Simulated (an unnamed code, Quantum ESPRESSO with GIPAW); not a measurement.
# KY3F10: what the 19F spectrum says of the structure

A crystal of composition KY3F10 (one database entry, not always the ambient form) has the 19F spectrum and parameters below, calculated by GIPAW (PBEsol; shifts against CFCl3, scatter of the reference line 7 ppm; spans on the shift scale).

Simulated spectrum: 19F MAS at 25 kHz, 7.05 T (282.5 MHz), lines broadened by 2 ppm; rigid lattice, with dipolar and J couplings left out. Lines over 1.5 % of the strongest (ppm: area): 136.7: 0.02, 93.8: 0.15, 48.2: 0.23, 5.3: 0.43, -40.3: 1.00, -83.2: 0.09, -128.8: 0.15, -148.4: 0.24, -171.7: 0.04, -217.2: 0.06.

```csv
line,δ_iso (ppm),relative area,span (ppm),skew
A,5.3,3,270.0,0.67
B,-40.3,6,220.7,0.81
C,-148.4,1,13.8,-1.00
```

Q: What surrounds each F site, and how symmetric is it?

C: skew ±1 point to an axis of order three or more. The areas settle A, B and C, whose multiplicities are unique. F(3) lies on an axis of order three or more, which demands an axial or isotropic tensor. The structure behind these values (space group R3m; other structures could give like values):

```csv
line,surroundings,neighbours,bonds (Å),site symmetry
A,bound to Y2,2,2.142,m
B,bound to Y2K,3,2.21 to 3.06,1
C,bound to KY3,4,2.59 to 2.71,3m
```

Wall times in the study that this comes from, which may hold more runs than are used here (PBEsol, KY3F10, 14 atoms, k-mesh 3×3×3, cutoff 55 Ry), all on 4 MPI ranks of Arm Neoverse V2, shared host:

| program | run | wall time |
| --- | --- | --- |
| Quantum ESPRESSO | SCF | 50 s |
| Quantum ESPRESSO's gipaw.x | NMR shieldings | 8.9 min |

Each time is that of one step. Some steps read the files of earlier runs, which need not all be listed here.

[Banner, clock, file and message-heading lines were taken out of the pw.x and gipaw.x logs.]

[Logs are printed without paths, hosts, clocks, repeated set-up lines and the standing remarks that a program may print on its own settings, such as how far it seeks lower states.]

[Hosts, paths, dates, database ids (printed as entryN), source tags and the programs' standing remarks are cut or masked in the printed files.]

[This study's Quantum ESPRESSO runs used a patched development version (8.0dev).]
